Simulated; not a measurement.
## The antisite Mg_Si (site 2) in CaMg3Si4O12 (C2) at charge 0

Wanted: the geometry of Mg_Si (site 2) at charge 0 in CaMg3Si4O12 (C2), and the states that it brings. We take a cell of 80 host atoms with 1 Si taken out and 1 Mg put in.

Main program and level: unnamed code; plane-wave PAW DFT, PBEsol; relaxation and single points of a defect supercell.

### 1. Starting point

The cell holds 80 atoms: 4 Ca, 13 Mg, 15 Si and 48 O. Its edges and angles: a = 10.321 Å, b = 9.607 Å, c = 13.176 Å, α = 51.0°, β = 61.9°, γ = 82.7°. It derives from CaMg3Si4O12 (space group C2). Nearest the centre at fractional (0.444, 0.060, 0.647): Mg22 at 0.00 Å, O56 at 1.61 Å, O38 at 1.62 Å, O74 at 1.67 Å, O71 at 1.68 Å, Si26 at 3.08 Å, Si27 at 3.12 Å, Mg14 at 3.13 Å.

The host's dielectric constants go in as inputs: principal values (2.94, 2.96, 3.04) for the electrons alone, principal values (7.02, 8.02, 8.51) with the ions, from a response run on this crystal (DFPT, PBEsol) at that run's own cell.

The cell's shortest repeat is 9.6 Å.

The run is spin-polarised, with the moment locked to 2 μB.

### 2. Relaxation, PBEsol

Each atom starts 0.05 Å or so off its site in a random direction. Forces are taken at one point at (¼, ¼, ¼). The moment is locked at 2 μB to get this spin state; other moments, where tried, are runs of their own.

Input file q0_M2.relax/input.yaml:

```yaml
crystal:
  lattice:
    - [-1.56522574, 8.88673613, 5.01060885]
    - [8.16220748, 0.0, 5.06687067]
    - [9.72743322, 8.88673613, 0.05626182]
  atoms:
    - { symbol: Ca, position: [0.40057932, 0.09942068, 0.40057932] }
    - { symbol: Ca, position: [0.40057932, 0.09942068, 0.90057932] }
    - { symbol: Ca, position: [0.90057932, 0.59942068, 0.40057932] }
    - { symbol: Ca, position: [0.90057932, 0.59942068, 0.90057932] }
    - { symbol: Mg, position: [0.20434025, 0.29565975, 0.20434025] }
    - { symbol: Mg, position: [0.20434025, 0.29565975, 0.70434025] }
    - { symbol: Mg, position: [0.70434025, 0.79565975, 0.20434025] }
    - { symbol: Mg, position: [0.70434025, 0.79565975, 0.70434025] }
    - { symbol: Mg, position: [0.04814516, 0.95185484, 0.04814516] }
    - { symbol: Mg, position: [0.04814516, 0.95185484, 0.54814516] }
    - { symbol: Mg, position: [0.54814516, 0.45185484, 0.04814516] }
    - { symbol: Mg, position: [0.54814516, 0.45185484, 0.54814516] }
    - { symbol: Mg, position: [0.37229638, 0.62770362, 0.37229638] }
    - { symbol: Mg, position: [0.37229638, 0.62770362, 0.87229638] }
    - { symbol: Mg, position: [0.87229638, 0.12770362, 0.37229638] }
    - { symbol: Mg, position: [0.87229638, 0.12770362, 0.87229638] }
    - { symbol: Si, position: [0.14703778, 0.34875196, 0.44414835] }
    - { symbol: Si, position: [0.14703778, 0.34875196, 0.94414835] }
    - { symbol: Si, position: [0.64703778, 0.84875196, 0.44414835] }
    - { symbol: Si, position: [0.64703778, 0.84875196, 0.94414835] }
    - { symbol: Si, position: [0.44414835, 0.06006191, 0.14703778] }
    - { symbol: Si, position: [0.44414835, 0.06006191, 0.64703778] }
    - { symbol: Si, position: [0.94414835, 0.56006191, 0.14703778] }
    - { symbol: Si, position: [0.94414835, 0.56006191, 0.64703778] }
    - { symbol: Si, position: [0.10340743, 0.90791398, 0.30247224] }
    - { symbol: Si, position: [0.10340743, 0.90791398, 0.80247224] }
    - { symbol: Si, position: [0.60340743, 0.40791398, 0.30247224] }
    - { symbol: Si, position: [0.60340743, 0.40791398, 0.80247224] }
    - { symbol: Si, position: [0.30247224, 0.68620635, 0.10340743] }
    - { symbol: Si, position: [0.30247224, 0.68620635, 0.60340743] }
    - { symbol: Si, position: [0.80247224, 0.18620635, 0.10340743] }
    - { symbol: Si, position: [0.80247224, 0.18620635, 0.60340743] }
    - { symbol: O, position: [0.18391684, 0.2127018, 0.4063647] }
    - { symbol: O, position: [0.18391684, 0.2127018, 0.9063647] }
    - { symbol: O, position: [0.68391684, 0.7127018, 0.4063647] }
    - { symbol: O, position: [0.68391684, 0.7127018, 0.9063647] }
    - { symbol: O, position: [0.4063647, 0.19701666, 0.18391684] }
    - { symbol: O, position: [0.4063647, 0.19701666, 0.68391684] }
    - { symbol: O, position: [0.9063647, 0.69701666, 0.18391684] }
    - { symbol: O, position: [0.9063647, 0.69701666, 0.68391684] }
    - { symbol: O, position: [0.06554872, 0.04019463, 0.3446763] }
    - { symbol: O, position: [0.06554872, 0.04019463, 0.8446763] }
    - { symbol: O, position: [0.56554872, 0.54019463, 0.3446763] }
    - { symbol: O, position: [0.56554872, 0.54019463, 0.8446763] }
    - { symbol: O, position: [0.3446763, 0.54958035, 0.06554872] }
    - { symbol: O, position: [0.3446763, 0.54958035, 0.56554872] }
    - { symbol: O, position: [0.8446763, 0.04958035, 0.06554872] }
    - { symbol: O, position: [0.8446763, 0.04958035, 0.56554872] }
    - { symbol: O, position: [0.23958827, 0.37304052, 0.00408905] }
    - { symbol: O, position: [0.23958827, 0.37304052, 0.50408905] }
    - { symbol: O, position: [0.73958827, 0.87304052, 0.00408905] }
    - { symbol: O, position: [0.73958827, 0.87304052, 0.50408905] }
    - { symbol: O, position: [0.00408905, 0.38328216, 0.23958827] }
    - { symbol: O, position: [0.00408905, 0.38328216, 0.73958827] }
    - { symbol: O, position: [0.50408905, 0.88328216, 0.23958827] }
    - { symbol: O, position: [0.50408905, 0.88328216, 0.73958827] }
    - { symbol: O, position: [0.01344268, 0.90595329, 0.23249688] }
    - { symbol: O, position: [0.01344268, 0.90595329, 0.73249688] }
    - { symbol: O, position: [0.51344268, 0.40595329, 0.23249688] }
    - { symbol: O, position: [0.51344268, 0.40595329, 0.73249688] }
    - { symbol: O, position: [0.23249688, 0.84810715, 0.01344268] }
    - { symbol: O, position: [0.23249688, 0.84810715, 0.51344268] }
    - { symbol: O, position: [0.73249688, 0.34810715, 0.01344268] }
    - { symbol: O, position: [0.73249688, 0.34810715, 0.51344268] }
    - { symbol: O, position: [0.45978569, 0.79368823, 0.05974129] }
    - { symbol: O, position: [0.45978569, 0.79368823, 0.55974129] }
    - { symbol: O, position: [0.95978569, 0.29368823, 0.05974129] }
    - { symbol: O, position: [0.95978569, 0.29368823, 0.55974129] }
    - { symbol: O, position: [0.05974129, 0.68678478, 0.45978569] }
    - { symbol: O, position: [0.05974129, 0.68678478, 0.95978569] }
    - { symbol: O, position: [0.55974129, 0.18678478, 0.45978569] }
    - { symbol: O, position: [0.55974129, 0.18678478, 0.95978569] }
    - { symbol: O, position: [0.28693546, 0.96796815, 0.1809872] }
    - { symbol: O, position: [0.28693546, 0.96796815, 0.6809872] }
    - { symbol: O, position: [0.78693546, 0.46796815, 0.1809872] }
    - { symbol: O, position: [0.78693546, 0.46796815, 0.6809872] }
    - { symbol: O, position: [0.1809872, 0.56410919, 0.28693546] }
    - { symbol: O, position: [0.1809872, 0.56410919, 0.78693546] }
    - { symbol: O, position: [0.6809872, 0.06410919, 0.28693546] }
    - { symbol: O, position: [0.6809872, 0.06410919, 0.78693546] }
  supercell: [1, 1, 1]
  defects: [{ substitution: { at: 21, symbol: Mg } }]
basis:
  ecutwfc: 420
  xc_grid: 2
hamiltonian:
  xc: pbesol
kpoints:
  mp_grid: { grid: [1, 1, 1], shift: [0.25, 0.25, 0.25] }
magnetization:
  spin_polarized: true
  initial_magnetization: 2
  spin_locking: { lock_magnetization: hard }
scf:
  occupations: { method: fixed }
  max_iter: 60
output:
  forces: true
  charged_corrections:
    epsilon: [[2.95, 0.0, 0.03], [0.0, 2.96, 0.0], [0.03, 0.0, 3.03]]
    static_epsilon: [[8.32, 0.0, -0.49], [0.0, 8.02, 0.0], [-0.49, 0.0, 7.21]]
relax:
  f_tol: 0.02
  max_steps: 80
  random_displacement: { amplitude: 0.05, seed: 2804 }
checkpoint:
  write: "../q0_M2.relax.run"
  compress: false
  write_wavefunctions: true
  write_every: 100000
```

Run with:

```sh
$ dft run input.yaml --threads 4 --pin off --max-ram 7536MiB --backend cpu --events-out ev --progress --plain --runs-dir out
```

Numbers of over 12 decimals in the logs are rounded to 6 here.

What it wrote:

```text
[... repeated set-up lines and file paths are left out, and long positions are rounded to six places ...]
Engine: dft, aarch64-unknown-linux-gnu
Pseudopotentials: kind: paw
Pseudopotential: Ca, paw, valence charge 10, recommended cutoff 420 eV (normal), Ca.paw
Pseudopotential: Mg, paw, valence charge 10, recommended cutoff 420 eV (normal), Mg.paw
Pseudopotential: Si, paw, valence charge 4, recommended cutoff 420 eV (normal), Si.paw
Pseudopotential: O, paw, valence charge 6, recommended cutoff 420 eV (normal), O.paw
Functional definition: PBEsol
  exchange = pbesol_x
  correlation = pbesol_c
Crystal: 80 atoms, lattice volume = 867.851 Å³
Basis set: ecut = 420 eV, 16945 PW (Γ), exchange–correlation on 144×144×180 points (8 copies of the dense FFT grid, shifted against one another)
Bands: 340, of which v1, the nominal top of the filled ones, is band 259 counted from 1 (258 counted from 0)
Symmetry: 1 space group operations
k-points: 1
Non-local potential: Ca, projectors of the file, l = 0: 3, l = 1: 2, l = 2: 2
Non-local potential: Mg, projectors of the file, l = 0: 3, l = 1: 2, l = 2: 1
Non-local potential: Si, projectors of the file, l = 0: 2, l = 1: 2, l = 2: 2
Non-local potential: O, projectors of the file, l = 0: 2, l = 1: 2, l = 2: 1
PAW form: soft (Blöchl's): semilocal exchange-correlation on the pseudo side does not see the compensation charge
PAW frozen core: Ca, regenerated for the run's functional, and the local potential with it (the file was generated under x = pbe(κ = 0.804, μ = 0.219515), c = pbe(β = 0.066725))
PAW frozen core: Mg, regenerated for the run's functional, and the local potential with it (the file was generated under x = pbe(κ = 0.804, μ = 0.219515), c = pbe(β = 0.066725))
PAW frozen core: Si, regenerated for the run's functional, and the local potential with it (the file was generated under x = pbe(κ = 0.804, μ = 0.219515), c = pbe(β = 0.066725))
PAW frozen core: O, regenerated for the run's functional, and the local potential with it (the file was generated under x = pbe(κ = 0.804, μ = 0.219515), c = pbe(β = 0.066725))
PAW one-centre angular grid: Ca, 110 points (default); XC on 64 Gauss nodes
PAW one-centre angular grid: Mg, 110 points (default); XC on 64 Gauss nodes
PAW one-centre angular grid: Si, 110 points (default); XC on 64 Gauss nodes
PAW one-centre angular grid: O, 110 points (default); XC on 64 Gauss nodes
Initial density: superposition of atomic densities (chi_scale 0.1, normalization cell, long waves kept (reshape's long-wave potential 0.26 eV rms))
Starting moments: Σ|m| = 2 μB on 80 of 80 sites
Initial wavefunctions: pseudopotential atomic-orbital guess
Functional: x = pbesol(κ = 0.804, μ = 0.123457), c = pbesol(β = 0.046)
SCF iter   1: F=—  HF=-68412.479050 eV  |F-HF|=—  |Δ(HF+E_count)|=         —  Δρ=5.13e-2 (↑4.70e-2 ↓5.13e-2)  dr2=1.27e2  dr2_m=5.89e-1  M=2.000 μB ∫|m|=2.060 μB  β_m=0.30  ethr=3.10e-3  ⟨swp⟩=8.0  Hψ=2966  notcnv=0  defer=154
preconditioner: auto → Resta (q_TF=auto, 2.503 Å⁻¹)  ε∞=3.3  [insulator: Δε(μ)=0.023 eV  Ē_g=16.880 eV  n_scr=224 (ndim 8)  ℏωp=25.4 eV  f_vac=0.000  ε∞_Penn≈3.3]
spin=Collinear: Resta preconditioning applied to the charge; magnetization (m = ρ↑ − ρ↓) channel mixes plain (no charge-response kernel on spin).
SCF iter   2: F=—  HF=-68388.343226 eV  |F-HF|=—  |Δ(HF+E_count)|=    2.41e1  Δρ=3.97e-2 (↑2.93e-2 ↓3.97e-2)  dr2=4.89e1  dr2_m=1.43e0  M=2.000 μB ∫|m|=2.167 μB  β_m=0.44  ethr=3.10e-3  ⟨swp⟩=3.5  Hψ=1341  notcnv=0  defer=153
SCF iter   3: F=—  HF=-68379.682615 eV  |F-HF|=—  |Δ(HF+E_count)|=    8.66e0  Δρ=3.33e-2 (↑1.90e-2 ↓3.33e-2)  dr2=2.82e1  dr2_m=8.86e-1  M=2.000 μB ∫|m|=2.207 μB  β_m=0.42  ethr=3.10e-3  ⟨swp⟩=3.0  Hψ=1137  notcnv=0  defer=158
SCF iter   4: F=—  HF=-68374.988299 eV  |F-HF|=—  |Δ(HF+E_count)|=    4.69e0  Δρ=2.41e-2 (↑8.92e-3 ↓2.41e-2)  dr2=9.21e0  dr2_m=1.03e0  M=2.000 μB ∫|m|=2.211 μB  β_m=0.57  ethr=3.10e-3  ⟨swp⟩=4.0  Hψ=1203  notcnv=0  defer=158
SCF iter   5: F=—  HF=-68376.460187 eV  |F-HF|=—  |Δ(HF+E_count)|=    1.47e0  Δρ=3.02e-2 (↑9.40e-3 ↓3.02e-2)  dr2=1.61e1  dr2_m=1.22e0  M=2.000 μB ∫|m|=2.209 μB  β_m=0.45  ethr=1.78e-3  ⟨swp⟩=3.0  Hψ=979  notcnv=0  defer=158
SCF iter   6: F=—  HF=-68374.632007 eV  |F-HF|=—  |Δ(HF+E_count)|=    1.83e0  Δρ=1.68e-2 (↑4.01e-3 ↓1.68e-2)  dr2=4.27e0  dr2_m=4.55e-1  M=2.000 μB ∫|m|=2.167 μB  β_m=0.52  ethr=1.78e-3  ⟨swp⟩=2.5  Hψ=908  notcnv=0  defer=157
SCF iter   7: F=—  HF=-68374.392066 eV  |F-HF|=—  |Δ(HF+E_count)|=   2.40e-1  Δρ=1.40e-2 (↑2.52e-3 ↓1.40e-2)  dr2=2.23e0  dr2_m=3.41e-1  M=2.000 μB ∫|m|=2.181 μB  β_m=0.41  ethr=8.25e-4  ⟨swp⟩=3.0  Hψ=907  notcnv=0  defer=158
SCF iter   8: F=—  HF=-68374.234455 eV  |F-HF|=—  |Δ(HF+E_count)|=   1.58e-1  Δρ=8.84e-3 (↑1.40e-3 ↓8.84e-3)  dr2=6.28e-1  dr2_m=1.52e-1  M=2.000 μB ∫|m|=2.152 μB  β_m=0.68  ethr=4.30e-4  ⟨swp⟩=2.0  Hψ=677  notcnv=0  defer=158
SCF iter   9: F=—  HF=-68374.300316 eV  |F-HF|=—  |Δ(HF+E_count)|=   6.59e-2  Δρ=1.18e-2 (↑1.77e-3 ↓1.18e-2)  dr2=1.73e0  dr2_m=2.58e-1  M=2.000 μB ∫|m|=2.156 μB  β_m=0.56  ethr=1.21e-4  ⟨swp⟩=3.5  Hψ=847  notcnv=0  defer=158  recentre
[...]
relax step   5: F+E_penalty+E_count = -68379.16019069 eV  Δ(F+E_penalty+E_count) = -7.686e-2 eV  max|allowed force component| = 2.649e-1 eV/Å  Δτ_max = 0.1234 Å  (19 SCF iters, dr2 threshold 6.27e-6 eV, accepted)
relax step   6: F+E_penalty+E_count = -68379.07139328 eV  Δ(F+E_penalty+E_count) = +8.880e-2 eV  max|allowed force component| = 7.284e-1 eV/Å  Δτ_max = 0.2000 Å  (19 SCF iters, dr2 threshold 1.60e-5 eV, rejected (line search))
relax step   7: F+E_penalty+E_count = -68379.21458529 eV  Δ(F+E_penalty+E_count) = -5.439e-2 eV  max|allowed force component| = 1.016e-1 eV/Å  Δτ_max = 0.1000 Å  (21 SCF iters, accepted)
relax step   8: F+E_penalty+E_count = -68379.21816709 eV  Δ(F+E_penalty+E_count) = -3.582e-3 eV  max|allowed force component| = 1.827e-1 eV/Å  Δτ_max = 0.0319 Å  (14 SCF iters, dr2 threshold 1.52e-6 eV, accepted)
relax step   9: F+E_penalty+E_count = -68379.22382377 eV  Δ(F+E_penalty+E_count) = -5.657e-3 eV  max|allowed force component| = 3.060e-2 eV/Å  Δτ_max = 0.0155 Å  (13 SCF iters, dr2 threshold 4.92e-6 eV, accepted)
relax step  10: F+E_penalty+E_count = -68379.22505321 eV  Δ(F+E_penalty+E_count) = -1.229e-3 eV  max|allowed force component| = 2.971e-2 eV/Å  Δτ_max = 0.0210 Å  (13 SCF iters, accepted)
relax step  11: F+E_penalty+E_count = -68379.22603723 eV  Δ(F+E_penalty+E_count) = -9.840e-4 eV  max|allowed force component| = 2.180e-2 eV/Å  Δτ_max = 0.0170 Å  (13 SCF iters, accepted)
relax step  12: F+E_penalty+E_count = -68379.22649875 eV  Δ(F+E_penalty+E_count) = -4.615e-4 eV  max|allowed force component| = 3.228e-2 eV/Å  Δτ_max = 0.0575 Å  (14 SCF iters, accepted)
relax step  13: F+E_penalty+E_count = -68379.22708176 eV  Δ(F+E_penalty+E_count) = -5.830e-4 eV  max|allowed force component| = 1.561e-2 eV/Å  Δτ_max = 0.0032 Å  (10 SCF iters, dr2 threshold 5.61e-7 eV, accepted)
[...]
relax step  14: F+E_penalty+E_count = -68379.22708177 eV  Δ(F+E_penalty+E_count) = -7.945e-9 eV  max|allowed force component| = 1.561e-2 eV/Å  Δτ_max = 0.0000 Å  (4 SCF iters, accepted)
NSCF: frozen V_eff on 1 k-points
the band table was solved once a step of the walk had ended and its energy, with any forces and stress, was formed, with the checks that follow a solve (3129 applications of the Hamiltonian). They found nothing against the state; [...]
SCF converged after 4 iterations
Magnetization: 2.0000 μB (260.0000 up, 258.0000 down)
Absolute magnetization: 2.1628 μB (∫|ρ↑−ρ↓|, with the PAW one-centre terms)
Spin contamination: 0.0046 ħ² per cell (⟨S²⟩ above its minimum at these occupations)
Per-site moments (μB) at R_I (Å): [(-0.00021329, 0.929825), (0.000502536, 0.933016), (0.00085855, 0.942152), [... 77 left out ...]
Free energy (F): -68379.227082 eV
Harris-Foulkes:  -68379.227082 eV  (|F-HF|=5.53e-10)
Internal energy: -68379.227082 eV  (E = F + TS)
E sigma→0 (E₀):  -68379.227082 eV
Fermi energy:    5.725724 (↑ 5.655501, ↓ 5.725724) eV
--- Per-component energies (eV) ---
  E_band       = -5116.151170
  E_kinetic    = 11322.319136
  E_local      = -41323.317628  (includes V_loc(G=0)·N_el)
  E_nonlocal   = 4189.388029
  E_hartree    = 14756.629357
  E_xc         = -5292.960804
  E_vxc        = -6434.363437  (∫ρ·V_xc dr)
  E_paw        = -21826.135011  (= ΣΔE_a)
  E_vpaw       = -2383.557170  (= ΣTr[D̂ρ^β])
  E_aug_tail   = 0.120891  (compensation charges beyond the density's cutoff)
  E_ewald      = -30208.678669
  E_core_change = 3.407616  (= ΣΔE_core)
  E_smearing   = -0.000000  (= −TS)
  E_closure    = 0.000000  (closes the sum)
  Σ components = -68379.227082   (vs F -68379.227082, Δ=0.00e0)
--- Forces (eV/Å), atoms counted from 1 ---
  atom   1  Ca     0.00166230    -0.00150254    -0.00146932
  atom   2  Ca    -0.00057449     0.00368918    -0.00269255
  [... 9 atoms left out ...]
  atom  12  Mg    -0.00055429    -0.00424903    -0.00483613
  [... 1 atom left out ...]
  atom  14  Mg    -0.00074086    -0.00044324     0.00393607
  [... 7 atoms left out ...]
  atom  22  Mg     0.00201857    -0.00303878    -0.00760689
  [... 3 atoms left out ...]
  atom  26  Si     0.00034781     0.00284962     0.00446651
  atom  27  Si     0.00452966    -0.00876887    -0.00251325
  [... 10 atoms left out ...]
  atom  38  O     -0.00702476     0.00308754     0.00200532
  [... 17 atoms left out ...]
  atom  56  O      0.00301572     0.00017005    -0.00120831
  [... 7 atoms left out ...]
  atom  64  O     -0.00207214     0.00115207     0.00297528
  [... 6 atoms left out ...]
  atom  71  O      0.00406265     0.00115619    -0.00357772
  [... 2 atoms left out ...]
  atom  74  O      0.00308694     0.00099102     0.00112013
  [... 6 atoms left out ...]
  max |Σ_I F_I| component: 8.96e-6 eV/Å
--- Band table (eV) ---
  k-point 0 ↑: bands = ["-66.9329", "-66.8574", "-66.7692", "-66.6947", [... 332 left out ...] "16.9695", "16.9788", "17.0391", "17.1163"]
  k-point 0 ↓: bands = ["-66.9327", "-66.8574", "-66.7710", "-66.6950", [... 332 left out ...] "16.9808", "16.9920", "17.0578", "17.1288"]
--- Relaxed structure (14 steps of the walk, 13 accepted, 0 SCFs on fresh bases) ---
  F+E_penalty+E_count = -68379.22708177 eV   max|allowed force component| = 1.561e-2 eV/Å
  atoms:
    - { symbol: Ca, position: [0.389476, 0.100083, 0.410257] }
    - { symbol: Ca, position: [0.404113, 0.103339, 0.900469] }
    [... 9 atoms left out ...]
    - { symbol: Mg, position: [0.545219, 0.462740, 0.550185] }
    [... 1 atom left out ...]
    - { symbol: Mg, position: [0.366481, 0.607903, 0.883265] }
    [... 7 atoms left out ...]
    - { symbol: Mg, position: [0.463905, 0.073781, 0.631393] }
    [... 3 atoms left out ...]
    - { symbol: Si, position: [0.114218, 0.914574, 0.788466] }
    - { symbol: Si, position: [0.624010, 0.415527, 0.288478] }
    [... 10 atoms left out ...]
    - { symbol: O, position: [0.402317, 0.219875, 0.688546] }
    [... 17 atoms left out ...]
    - { symbol: O, position: [0.508696, 0.846258, 0.754933] }
    [... 7 atoms left out ...]
    - { symbol: O, position: [0.723923, 0.344598, 0.525750] }
    [... 6 atoms left out ...]
    - { symbol: O, position: [0.626625, 0.209103, 0.422109] }
    [... 2 atoms left out ...]
    - { symbol: O, position: [0.287525, 0.979859, 0.657872] }
    [... 6 atoms left out ...]
```

Run time: 8.4 min. Hardware: 4 threads of Arm Neoverse V2, shared host; peak memory 3.4 GiB.

Relaxation path:

```csv
step,energy less that of the first step (eV),largest force component (eV/Å)
1,0.0000,7.1014
2,-2.9032,3.9422
3,-4.6093,0.6633
4,-4.8487,0.3167
5,-4.9255,0.2649
6,-4.8367,0.7284
7,-4.9799,0.1016
8,-4.9835,0.1827
9,-4.9892,0.0306
10,-4.9904,0.0297
11,-4.9914,0.0218
12,-4.9919,0.0323
13,-4.9924,0.0156
14,-4.9924,0.0156
```

Relaxation step 6 was tried and not accepted.

The atoms that moved most (Å, from the sites as typed, ahead of the random displacement, the mean shift of all atoms taken out):

```csv
atom,dx,dy,dz,length
O71,-0.289,0.258,0.448,0.592
O75,-0.034,-0.241,0.300,0.387
Mg15,0.230,-0.186,-0.143,0.328
O56,-0.160,0.176,-0.162,0.288
O38,0.238,0.003,0.098,0.257
O74,-0.129,-0.202,0.064,0.248
O79,-0.073,0.198,0.129,0.247
O52,0.110,0.030,-0.187,0.219
```

The largest force component ends at 0.0156 eV/Å, within the tolerance of 0.02 eV/Å. The energy fell by 4.99 eV, counted from the randomly displaced start.

Neighbours of Mg22 at the end:

```csv
atom,distance (Å)
O38,1.896
O56,1.901
O74,1.917
O71,1.948
Si27,3.098
O64,3.100
Si26,3.168
Ca1,3.205
```

(Continued in part 2 of 2.)

[Logs are printed without paths, hosts, clocks, repeated set-up lines and the standing remarks that a program may print on its own settings, such as how far it seeks lower states.]

[Hosts, paths, dates, database ids (printed as entryN), source tags and the programs' standing remarks are cut or masked in the printed files.]

[A defect's name tells the site on which it was built; relaxed atoms can leave that site.]

[For some hosts the program warned that the k-mesh of the response run may be too coarse for force constants and the static dielectric constant; such warnings are not shown here.]
